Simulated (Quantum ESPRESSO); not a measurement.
# Al (Fm-3m): a volume series of phonon spectra, part 3 of 7

Aim: how the vibrations of Al shift with volume, and the expansion that follows.

Measurements to reproduce:
- volume expansion coefficient 69 1e-6/K and heat capacity C_P per formula unit 24.2 J/mol/K near room temperature (given in “High-Throughput Prediction of Finite-Temperature Properties using the Quasi-Harmonic Approximation”, 2016, arXiv:1603.06924)

Quantum ESPRESSO 7.5; DFT PBEsol, scalar-relativistic, plane waves, GBRV ultrasoft pseudopotentials.

So far. Step 2 (A first coarse run): The start is under -2.0 GPa at this level and looks like a metal on this mesh. Step 3 (Relaxation): After the last step pw.x solved the final cell once more on a basis chosen for it, which moves the energy without moving the atoms.

## (4) Self-consistent run

A tight ground state at this cell gives the energy of this member; its pressure is the stress at this cutoff, which can carry an offset from the finite basis.

scf.in

```
&CONTROL
  calculation = 'scf'
  prefix      = 'x'
  outdir      = './tmp'
  pseudo_dir  = './pseudo'
  tprnfor     = .true.
  tstress     = .true.
/
&SYSTEM
  ibrav       = 0
  nat         = 1
  ntyp        = 1
  ecutwfc     = 40.0
  ecutrho     = 240.0
  occupations = 'smearing'
  smearing    = 'mv'
  degauss     = 0.02
/
&ELECTRONS
  conv_thr         = 1.0d-12
  mixing_beta      = 0.7
  electron_maxstep = 100
/
ATOMIC_SPECIES
 Al     26.9815  Al.upf
CELL_PARAMETERS angstrom
     0.000000000    2.006601388    2.006601388
     2.006601388    0.000000000    2.006601388
     2.006601388    2.006601388    0.000000000
ATOMIC_POSITIONS crystal
 Al     0.000000000   0.000000000   0.000000000
K_POINTS automatic
 12 12 12 0 0 0
```

Run with:

```
$ OMP_NUM_THREADS=1 mpirun -n 8 pw.x -nk 8 -in scf.in > scf.out
```

The log of the run:

```text
[banner, memory and clock lines left out]
Program PWSCF v.7.5

     Message from routine setup:
     using ibrav=0 with symmetry is DISCOURAGED, use correct ibrav instead

     G-vector sticks info

     bravais-lattice index     =            0
     lattice parameter (alat)  =       5.3626  a.u.
     unit-cell volume          =     109.0460 (a.u.)^3
     number of atoms/cell      =            1
     number of atomic types    =            1
     number of electrons       =         3.00
     number of Kohn-Sham states=            6
     kinetic-energy cutoff     =      40.0000  Ry
     charge density cutoff     =     240.0000  Ry
     scf convergence threshold =      1.0E-12
     mixing beta               =       0.7000
     number of iterations used =            8  plain     mixing
     Exchange-correlation= SLA  PW   PSX  PSC
                           (   1   4  10   8   0   0   0)

     celldm(1)=   5.362595  celldm(2)=   0.000000  celldm(3)=   0.000000
     celldm(4)=   0.000000  celldm(5)=   0.000000  celldm(6)=   0.000000

     crystal axes: (cart. coord. in units of alat)
               a(1) = (   0.000000   0.707107   0.707107 )
               a(2) = (   0.707107   0.000000   0.707107 )
               a(3) = (   0.707107   0.707107   0.000000 )

     reciprocal axes: (cart. coord. in units 2 pi/alat)
               b(1) = ( -0.707107  0.707107  0.707107 )
               b(2) = (  0.707107 -0.707107  0.707107 )
               b(3) = (  0.707107  0.707107 -0.707107 )

     PseudoPot. # 1 for Al read from file:
     ./pseudo/Al.upf
     Pseudo is Ultrasoft + core correction, Zval =  3.0
     Using radial grid of  893 points,  3 beta functions with:
                l(1) =   0
                l(2) =   1
                l(3) =   2
     Q(r) pseudized with  8 coefficients,  rinner =    0.900   0.900   0.900
                                                       0.900   0.900

     atomic species   valence    mass     pseudopotential
     Al                3.00    26.98150     Al( 1.00)

     48 Sym. Ops., with inversion, found

   Cartesian axes

     site n.     atom                  positions (alat units)
         1        Al     tau(   1) = (   0.0000000   0.0000000   0.0000000  )

     number of k points=    72  Marzari-Vanderbilt smearing, width (Ry)=  0.0200
                       cart. coord. in units 2pi/alat
        k(    1) = (   0.0000000   0.0000000   0.0000000), wk =   0.0011574
        k(    2) = (   0.0589256   0.0589256  -0.0589256), wk =   0.0092593
        k(    3) = (   0.1178511   0.1178511  -0.1178511), wk =   0.0092593
        k(    4) = (   0.1767767   0.1767767  -0.1767767), wk =   0.0092593
        k(    5) = (   0.2357023   0.2357023  -0.2357023), wk =   0.0092593
        k(    6) = (   0.2946278   0.2946278  -0.2946278), wk =   0.0092593
        k(    7) = (  -0.3535534  -0.3535534   0.3535534), wk =   0.0046296
        k(    8) = (   0.1178511   0.0000000  -0.0000000), wk =   0.0069444
        k(    9) = (   0.1767767   0.0589256  -0.0589256), wk =   0.0277778
        k(   10) = (   0.2357023   0.1178511  -0.1178511), wk =   0.0277778
        k(   11) = (   0.2946278   0.1767767  -0.1767767), wk =   0.0277778
        k(   12) = (   0.3535534   0.2357023  -0.2357023), wk =   0.0277778
        k(   13) = (  -0.2946278  -0.4124790   0.4124790), wk =   0.0277778
        k(   14) = (  -0.2357023  -0.3535534   0.3535534), wk =   0.0277778
        k(   15) = (  -0.1767767  -0.2946278   0.2946278), wk =   0.0277778
        k(   16) = (  -0.1178511  -0.2357023   0.2357023), wk =   0.0277778
[...]
k(   65) = (  -0.2357023  -0.4714045   0.7071068), wk =   0.0277778
        k(   66) = (  -0.1767767  -0.4124790   0.6481812), wk =   0.0555556
        k(   67) = (  -0.1178511  -0.3535534   0.5892557), wk =   0.0277778
        k(   68) = (  -0.1178511  -0.4714045   0.7071068), wk =   0.0277778
        k(   69) = (  -0.0589256  -0.4124790   0.6481812), wk =   0.0555556
        k(   70) = (   0.0000000  -0.3535534   0.5892557), wk =   0.0277778
        k(   71) = (  -0.7071068   0.2357023   0.0000000), wk =   0.0138889
        k(   72) = (  -0.7071068   0.3535534   0.0000000), wk =   0.0069444

     Dense  grid:     6855 G-vectors     FFT dimensions: (  27,  27,  27)

     Smooth grid:     3719 G-vectors     FFT dimensions: (  24,  24,  24)

     Initial potential from superposition of free atoms

     starting charge       2.9976, renormalised to       3.0000
     Starting wfcs are    4 randomized atomic wfcs +    2 random wfcs

     per-process dynamical memory:     9.0 Mb

     Self-consistent Calculation

     iteration #  1     ecut=    40.00 Ry     beta= 0.70
     Davidson diagonalization with overlap
     ethr =  1.00E-02,  avg # of iterations =  5.7

     Threshold (ethr) on eigenvalues was too large:
     Diagonalizing with lowered threshold

     Davidson diagonalization with overlap
     ethr =  1.98E-04,  avg # of iterations =  2.4

     total energy              =      -6.66473909 Ry
     estimated scf accuracy    <       0.00594706 Ry

     iteration #  2     ecut=    40.00 Ry     beta= 0.70
     Davidson diagonalization with overlap
     ethr =  1.98E-04,  avg # of iterations =  1.1

     total energy              =      -6.66476630 Ry
     estimated scf accuracy    <       0.00033834 Ry

     iteration #  3     ecut=    40.00 Ry     beta= 0.70
     Davidson diagonalization with overlap
     ethr =  1.13E-05,  avg # of iterations =  2.3

     total energy              =      -6.66478016 Ry
     estimated scf accuracy    <       0.00000094 Ry

     iteration #  4     ecut=    40.00 Ry     beta= 0.70
     Davidson diagonalization with overlap
     ethr =  3.12E-08,  avg # of iterations =  2.4

     total energy              =      -6.66478060 Ry
     estimated scf accuracy    <          5.8E-09 Ry

     iteration #  5     ecut=    40.00 Ry     beta= 0.70
     Davidson diagonalization with overlap
     ethr =  1.95E-10,  avg # of iterations =  2.1

     total energy              =      -6.66478061 Ry
     estimated scf accuracy    <          4.2E-10 Ry

     iteration #  6     ecut=    40.00 Ry     beta= 0.70
     Davidson diagonalization with overlap
     ethr =  1.40E-11,  avg # of iterations =  1.1

     total energy              =      -6.66478061 Ry
     estimated scf accuracy    <          4.0E-12 Ry

     iteration #  7     ecut=    40.00 Ry     beta= 0.70
     Davidson diagonalization with overlap
     ethr =  1.33E-13,  avg # of iterations =  1.9

     End of self-consistent calculation

          k = 0.0000 0.0000 0.0000 (   459 PWs)   bands (ev):

    -3.2467  20.7846  20.7846  22.2003  22.2003  22.2003

          k = 0.0589 0.0589-0.0589 (   483 PWs)   bands (ev):

    -3.0553  18.1489  20.2010  20.2010  22.8929  23.0671

          k = 0.1179 0.1179-0.1179 (   483 PWs)   bands (ev):

    -2.4824  14.7698  19.4954  19.4954  22.7167  24.1231

          k = 0.1768 0.1768-0.1768 (   483 PWs)   bands (ev):

    -1.5321  11.5413  19.0520  19.0520  22.4861  22.8937

          k = 0.2357 0.2357-0.2357 (   468 PWs)   bands (ev):

    -0.2112   8.5650  18.9124  18.9124  21.5042  21.5042

          k = 0.2946 0.2946-0.2946 (   470 PWs)   bands (ev):

     1.4698   5.8824  19.0862  19.0862  20.3873  20.3873

          k =-0.3536-0.3536 0.3536 (   464 PWs)   bands (ev):

     3.3560   3.6612  19.5456  19.5456  19.6113  19.6113

          k = 0.1179 0.0000-0.0000 (   487 PWs)   bands (ev):

    -2.9916  19.0481  19.0481  19.3524  21.6318  24.2907

          k = 0.1768 0.0589-0.0589 (   476 PWs)   bands (ev):

    -2.5460  15.9821  18.1674  19.4510  21.9910  22.9764

          k = 0.2357 0.1179-0.1179 (   475 PWs)   bands (ev):

    -1.7218  12.7259  17.5947  19.1086  20.9132  23.7998

          k = 0.2946 0.1768-0.1768 (   468 PWs)   bands (ev):

    -0.5248   9.6749  17.3384  18.9020  19.3644  23.7773

          k = 0.3536 0.2357-0.2357 (   466 PWs)   bands (ev):

     1.0358   6.8985  17.4017  18.0779  19.0204  22.5917

          k =-0.2946-0.4125 0.4125 (   466 PWs)   bands (ev):

     2.9393   4.4389  17.1376  17.7860  19.4355  21.6922

          k =-0.2357-0.3536 0.3536 (   459 PWs)   bands (ev):

     2.2706   5.2185  16.5235  18.4908  20.1795  21.1012

          k =-0.1768-0.2946 0.2946 (   467 PWs)   bands (ev):

     0.4760   7.7888  16.2423  19.5079  20.8285  21.2401

          k =-0.1179-0.2357 0.2357 (   475 PWs)   bands (ev):

    -0.9647  10.6566  16.2977  20.6738  21.0176  22.5893

          k =-0.0589-0.1768 0.1768 (   475 PWs)   bands (ev):

[...]
k =-0.0000-0.1179 0.1179 (   477 PWs)   bands (ev):

[...]
k = 0.2357 0.0000-0.0000 (   471 PWs)   bands (ev):

[...]
k = 0.2946 0.0589-0.0589 (   475 PWs)   bands (ev):

[...]
k = 0.3536 0.1179-0.1179 (   462 PWs)   bands (ev):

[...]
k = 0.4125 0.1768-0.1768 (   462 PWs)   bands (ev):

[...]
k =-0.2357-0.4714 0.4714 (   458 PWs)   bands (ev):

[...]
k =-0.1768-0.4125 0.4125 (   462 PWs)   bands (ev):

[...]
k =-0.1179-0.3536 0.3536 (   461 PWs)   bands (ev):

[...]
k =-0.0589-0.2946 0.2946 (   467 PWs)   bands (ev):

[...]
k = 0.0000-0.2357 0.2357 (   475 PWs)   bands (ev):

[...]
k = 0.3536 0.0000 0.0000 (   480 PWs)   bands (ev):

[...]
k = 0.4125 0.0589-0.0589 (   463 PWs)   bands (ev):

[...]
k = 0.4714 0.1179-0.1179 (   463 PWs)   bands (ev):

[...]
k =-0.1768-0.5303 0.5303 (   464 PWs)   bands (ev):

[...]
k =-0.1179-0.4714 0.4714 (   461 PWs)   bands (ev):

[...]
k =-0.0589-0.4125 0.4125 (   460 PWs)   bands (ev):

[...]
k = 0.0000-0.3536 0.3536 (   463 PWs)   bands (ev):

[...]
k = 0.4714 0.0000-0.0000 (   472 PWs)   bands (ev):

[...]
k = 0.5303 0.0589-0.0589 (   463 PWs)   bands (ev):

[...]
k =-0.1179-0.5893 0.5893 (   466 PWs)   bands (ev):

[...]
k =-0.0589-0.5303 0.5303 (   465 PWs)   bands (ev):

[...]
k = 0.5893 0.0000-0.0000 (   460 PWs)   bands (ev):

[...]
k = 0.0000-0.5893 0.5893 (   464 PWs)   bands (ev):

[...]
k =-0.7071 0.0000 0.0000 (   468 PWs)   bands (ev):

[...]
k = 0.2357 0.1179 0.0000 (   473 PWs)   bands (ev):

[...]
k = 0.2946 0.1768-0.0589 (   472 PWs)   bands (ev):

[...]
k = 0.3536 0.2357-0.1179 (   466 PWs)   bands (ev):

[...]
k = 0.3536 0.1179 0.0000 (   466 PWs)   bands (ev):

[...]
k = 0.4125 0.1768-0.0589 (   465 PWs)   bands (ev):

[...]
k = 0.0000-0.2357 0.3536 (   464 PWs)   bands (ev):

[...]
k = 0.4714 0.1179-0.0000 (   464 PWs)   bands (ev):

[...]
k = 0.0000-0.3536 0.4714 (   471 PWs)   bands (ev):

[...]
k =-0.1179-0.5893 0.7071 (   461 PWs)   bands (ev):

[...]
k =-0.0589-0.5303 0.6482 (   465 PWs)   bands (ev):

[...]
k =-0.0000-0.4714 0.5893 (   460 PWs)   bands (ev):

[...]
k =-0.7071 0.1179-0.0000 (   460 PWs)   bands (ev):

[...]
k =-0.2357-0.4714 0.7071 (   467 PWs)   bands (ev):

[...]
k =-0.1768-0.4125 0.6482 (   465 PWs)   bands (ev):

[...]
k =-0.1179-0.3536 0.5893 (   464 PWs)   bands (ev):

[...]
k =-0.1179-0.4714 0.7071 (   471 PWs)   bands (ev):

     3.9578   9.0737   9.7792  10.8198  20.3082  22.0646

          k =-0.0589-0.4125 0.6482 (   465 PWs)   bands (ev):

     5.7535   7.1943   8.9772  10.5779  21.3564  24.1756

          k = 0.0000-0.3536 0.5893 (   464 PWs)   bands (ev):

     5.1623   7.4252   8.9118  11.2281  22.1681  24.2041

          k =-0.7071 0.2357 0.0000 (   462 PWs)   bands (ev):

     6.0108   7.4095   8.8384  10.4683  20.0830  21.8803

          k =-0.7071 0.3536 0.0000 (   464 PWs)   bands (ev):

     7.1896   7.1896   8.2005   9.2467  23.9896  23.9899

     the Fermi energy is     7.9549 ev

!    total energy              =      -6.66478061 Ry
     estimated scf accuracy    <          2.6E-14 Ry
     smearing contrib. (-TS)   =      -0.00001652 Ry
     internal energy E=F+TS    =      -6.66476408 Ry

     The total energy is F=E-TS. E is the sum of the following terms:
     one-electron contribution =       3.03155506 Ry
     hartree contribution      =       0.00851158 Ry
     xc contribution           =      -4.26382962 Ry
     ewald contribution        =      -5.44100110 Ry

     convergence has been achieved in   7 iterations

     Forces acting on atoms (cartesian axes, Ry/au):

     atom    1 type  1   force =     0.00000000    0.00000000    0.00000000

     Total force =     0.000000     Total SCF correction =     0.000000

     Computing stress (Cartesian axis) and pressure

          total   stress  (Ry/bohr**3)                   (kbar)     P=        1.56
   0.00001062  -0.00000000  -0.00000000            1.56       -0.00       -0.00
  -0.00000000   0.00001062   0.00000000           -0.00        1.56        0.00
   0.00000000   0.00000000   0.00001062            0.00        0.00        1.56

     XML data file, charge density, pseudopotentials, collected wavefunctions
```

Wall time 2.4 s (8 MPI ranks of Intel Xeon Platinum 8259CL at 2.50GHz (Skylake/Cascade Lake), shared host); 16 s of CPU time.

This step gave:

```
pressure : 0.156 GPa
```

On a basis chosen for the relaxed cell the pressure is 0.16 GPa; this rest, from the change of basis and mesh, shifts the reference volume slightly, and the fit over volumes finds the true minimum.

[end of part 3 of 7]

[Logs are printed without paths, hosts, clocks, repeated set-up lines and the standing remarks that a program may print on its own settings, such as how far it seeks lower states.]

[Hosts, paths, dates, database ids (printed as entryN), source tags and the programs' standing remarks are cut or masked in the printed files.]

[A step with changed settings may run another functional than the one named; its input shows which.]

[Of the runs on displaced cells, only some may be shown.]
